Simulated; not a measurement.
# Predicting a coupling of CaFe2O4 from a short series in U

One exchange coupling of CaFe2O4 was computed for several values of U. Fit a simple law to all rows but one, and predict the row left out.

Method: PBEsol with U = 4.5 eV on Fe d; plane-wave spin-polarised DFT, collinear, default PAW files, exchange couplings from one run's states.

In doubt: couplings from runs with rigid moments are approximate, which bears on exchange couplings and what follows from them; warnings of the run leave room for a lower electronic state (in some of the runs), so energies may not be the lowest and differences between runs may mislead.

## Step 1: Set-up

Symmetry: Pnma, No. 62, orthorhombic system. The conventional cell has a = 9.243 Å, b = 3.026 Å, c = 10.723 Å, α = 90.00°, β = 90.00°, γ = 90.00°. Nearest to Ca lie 8 O at 2.36 to 2.57 Å. Fe has 6 O at 2.00 to 2.08 Å nearest. Nearest to Fe lie 6 O at 1.97 to 2.09 Å. O has 3 Fe at 1.97 to 2.09 Å and 2 Ca at 2.38 Å nearest. Nearest to O lie 3 Fe at 2.00 to 2.05 Å and 2 Ca at 2.53 to 2.57 Å. O has 3 Fe at 2.04 to 2.08 Å and 2 Ca at 2.36 Å nearest. Farther neighbours and most contacts between anions are not listed.

## Step 2: The reference run

File input.yaml:

```yaml
crystal:
  lattice:
    - [9.24346216, 0.0, 0.0]
    - [0.0, 3.02567488, 0.0]
    - [0.0, 0.0, 10.72256921]
  atoms:
    - { symbol: Ca, position: [0.74342433, 0.75, 0.84370964] }
    - { symbol: Ca, position: [0.25657567, 0.25, 0.15629036] }
    - { symbol: Ca, position: [0.24342433, 0.75, 0.65629036] }
    - { symbol: Ca, position: [0.75657567, 0.25, 0.34370964] }
    - { symbol: Fe, position: [0.91979698, 0.25, 0.60432678], spin: 3.9 }
    - { symbol: Fe, position: [0.58020302, 0.75, 0.10432678], spin: -3.9 }
    - { symbol: Fe, position: [0.41979698, 0.25, 0.89567322], spin: -3.9 }
    - { symbol: Fe, position: [0.08020302, 0.75, 0.39567322], spin: 3.9 }
    - { symbol: Fe, position: [0.06780903, 0.75, 0.88981136], spin: -3.9 }
    - { symbol: Fe, position: [0.93219097, 0.25, 0.11018864], spin: -3.9 }
    - { symbol: Fe, position: [0.56780903, 0.75, 0.61018864], spin: 3.9 }
    - { symbol: Fe, position: [0.43219097, 0.25, 0.38981136], spin: 3.9 }
    - { symbol: O, position: [0.4176734, 0.25, 0.57326654] }
    - { symbol: O, position: [0.5823266, 0.75, 0.42673346] }
    - { symbol: O, position: [0.9176734, 0.25, 0.92673346] }
    - { symbol: O, position: [0.0823266, 0.75, 0.07326654] }
    - { symbol: O, position: [0.52547117, 0.25, 0.21676489] }
    - { symbol: O, position: [0.47452883, 0.75, 0.78323511] }
    - { symbol: O, position: [0.02547117, 0.25, 0.28323511] }
    - { symbol: O, position: [0.97452883, 0.75, 0.71676489] }
    - { symbol: O, position: [0.11989771, 0.25, 0.52445651] }
    - { symbol: O, position: [0.88010229, 0.75, 0.47554349] }
    - { symbol: O, position: [0.61989771, 0.25, 0.97554349] }
    - { symbol: O, position: [0.38010229, 0.75, 0.02445651] }
    - { symbol: O, position: [0.29475416, 0.75, 0.33582048] }
    - { symbol: O, position: [0.70524584, 0.25, 0.66417952] }
    - { symbol: O, position: [0.20524584, 0.25, 0.83582048] }
    - { symbol: O, position: [0.79475416, 0.75, 0.16417952] }
magnetization:
  spin_polarized: true
kpoints:
  mp_grid: { grid: [4, 8, 2] }
  band_path:
    path:
      - [0.0, 0.0, 0.0]
      - [0.0, 0.5, 0.0]
      - [0.0, 0.5, 0.5]
      - [0.0, 0.0, 0.5]
      - [0.0, 0.0, 0.0]
      - [-0.5, 0.0, 0.5]
      - [-0.5, 0.5, 0.5]
    npoints: 11
hamiltonian:
  xc: pbesol
  hubbard:
    sites: [{ species: Fe, l: d, u_eff: 4.5, starting_ns: occupation_matrices }]
    projectors: ortho-atomic
scf:
  occupations: { method: fermi_dirac, width: 0.1 }
  lower_state_search: "off"
output:
  write_bands: true
  eigenstates:
    nscf_kmesh: { grid: [4, 10, 4] }
    top_band: c198
    exchange_couplings: { magnetic: [{ species: Fe }], moments: rigid }
checkpoint:
  read: ground.run
```

The run is started by

```console
dft run input.yaml --threads 16 --pin off --max-ram 30720MiB --backend cpu --events-out ev --progress --plain --runs-dir out
```

Numbers of over 12 decimals in the logs are rounded to 6 here.

The program printed:

```text
[...]
k-point 1 ↑: bands = [... 128 lower, 10.2609, 10.4184, 10.5183, 10.7072, 12.1683, 12.2715, 12.3343, 12.5219, ... 44 higher]
  k-point 2 ↑: bands = [... 128 lower, 10.1687, 10.1981, 10.4321, 10.4557, 12.3703, 12.4535, 12.5514, 12.6620, ... 44 higher]
  k-point 29 ↓: bands = [... 128 lower, 10.0310, 10.0310, 10.6286, 10.6286, 12.5435, 12.5435, 12.5952, 12.5952, ... 44 higher]
Occupation matrices written to <dir>
[key lines of the parts left out:]
SCF converged after 16 iterations
Magnetization: 0.0000 μB (132.0000 up, 132.0000 down)
Free energy (F): -51732.877414 eV
Fermi energy:    11.444948 eV
```

Wall time 2.8 min (16 threads of Arm Neoverse V2, shared host); peak memory 12 GiB.

The state is antiferromagnetic, the couplings are taken by the formula for rigid moments, and E = −Σ J_ij e_i·e_j over ordered pairs of unit vectors. The series follows the Fe–Fe pairs at 3.68 Å that are the strongest in this run. The other runs read the same saved state with another U_eff and converge it again.

## Step 3: The series

| U (eV) | J (meV) | mean-field temperature (K) | largest moment (μB) | cheapest rotation on the mesh | gap |
| --- | --- | --- | --- | --- | --- |
| 0 | -25.18 | 725 | 3.50 | negative | none |
| 2.7 | ? | ? | ? | ? | ? |
| 4.5 | -18.35 | 463 | 3.89 | negative | open |
| 6.3 | -15.43 | 380 | 3.95 | negative | open |

The cheapest rotation is the lowest energy of a small turn of the moments; a negative one marks a state that is not the lowest by its couplings. Wanted: J at U = 2.7 eV.

## Step 4: The fit

As a first guess: antiferromagnetic exchange by virtual hops, direct or through an anion, goes as t²/(U + Δ) in its simplest form, with a hopping t and an offset Δ that U does not change. Then 1/|J| is a straight line in U: 1/|J| = a + b U.

| x = U | y = 1/\|J\| | x − x̄ | y − ȳ | fit |
| --- | --- | --- | --- | --- |
| 0 | 0.03971 | -3.6 | -0.0133 | 0.03915 |
| 4.5 | 0.05450 | 0.900 | 0.00149 | 0.05647 |
| 6.3 | 0.06481 | 2.70 | 0.0118 | 0.06340 |

With x̄ = 3.6 and ȳ = 0.05301, least squares gives b = Σ(x − x̄)(y − ȳ)/Σ(x − x̄)² = 0.003849 and a = ȳ − b x̄ = 0.03915. At x = 2.7 the line gives y = 0.04954, so J = -20.2 meV.

## Step 5: Summary of results

| Item | Value |
| --- | --- |
| J predicted by the fit | -20.2 meV |
| J of the withheld run | -22.2 meV |
| mean-field temperature of the withheld run | 577 K |
| largest moment of the withheld run | 3.83 μB |
| its cheapest rotation and gap | negative, open |

What this shows: The fit predicts -20.2 meV, and the withheld run gave -22.2 meV: a miss of 9.1 %. The line holds the rows used within 4 % of J. No offset Δ is read from this fit. A straight line in J itself holds these rows as well or better (within 1 %), so the series does not single out the hopping form. In 4 of the 4 runs the program gave no Tyablikov temperature (state not lowest). In every row the state is not the lowest by its own couplings, so another order may lie lower. Where the cheapest rotation is negative the state is not the lowest by its own couplings, or nearly so, and the mean-field temperature can be that of another order; the fit is made on J alone.

Caveats: Couplings at rigid moments can miss size and sign. Temperatures are mean-field values for classical spins, which lie above the model's own transition. Against total energies, these couplings put the other orders at -27 meV («antiferro ++−−−+−+», self-consistent 5.4), -5.4 meV («antiferro +−+−++−−», self-consistent 10), 22 meV («antiferro +−−+++−−», self-consistent 26) and 82 meV («ferro ++++++++», self-consistent 74) a magnetic atom above «antiferro +−−+−−++» (free energies at a smearing of 0.1 eV; pairs out to 7.9 Å, the last 1 Å of which moves the sums by up to 0.12 meV; q in fractions of the reciprocal vectors of the smallest cell). The cell is a computed entry of a database, at its computed volume; whether it is the phase that this substance takes at low temperature was not checked, so the results belong to this structure alone. The program's own search for lower states was off in the run that this rests on.

[Logs and program files are shortened in this print: banners, set-up blocks, solver, clock and traceback lines can be left out without a mark of their own.]

[Logs are printed without paths, hosts, clocks, repeated set-up lines and the standing remarks that a program may print on its own settings, such as how far it seeks lower states.]

[Hosts, paths, dates, database ids (printed as entryN), source tags and the programs' standing remarks are cut or masked in the printed files.]

[Where a cell is said to come from a database of computed structures, the database is the Materials Project.]
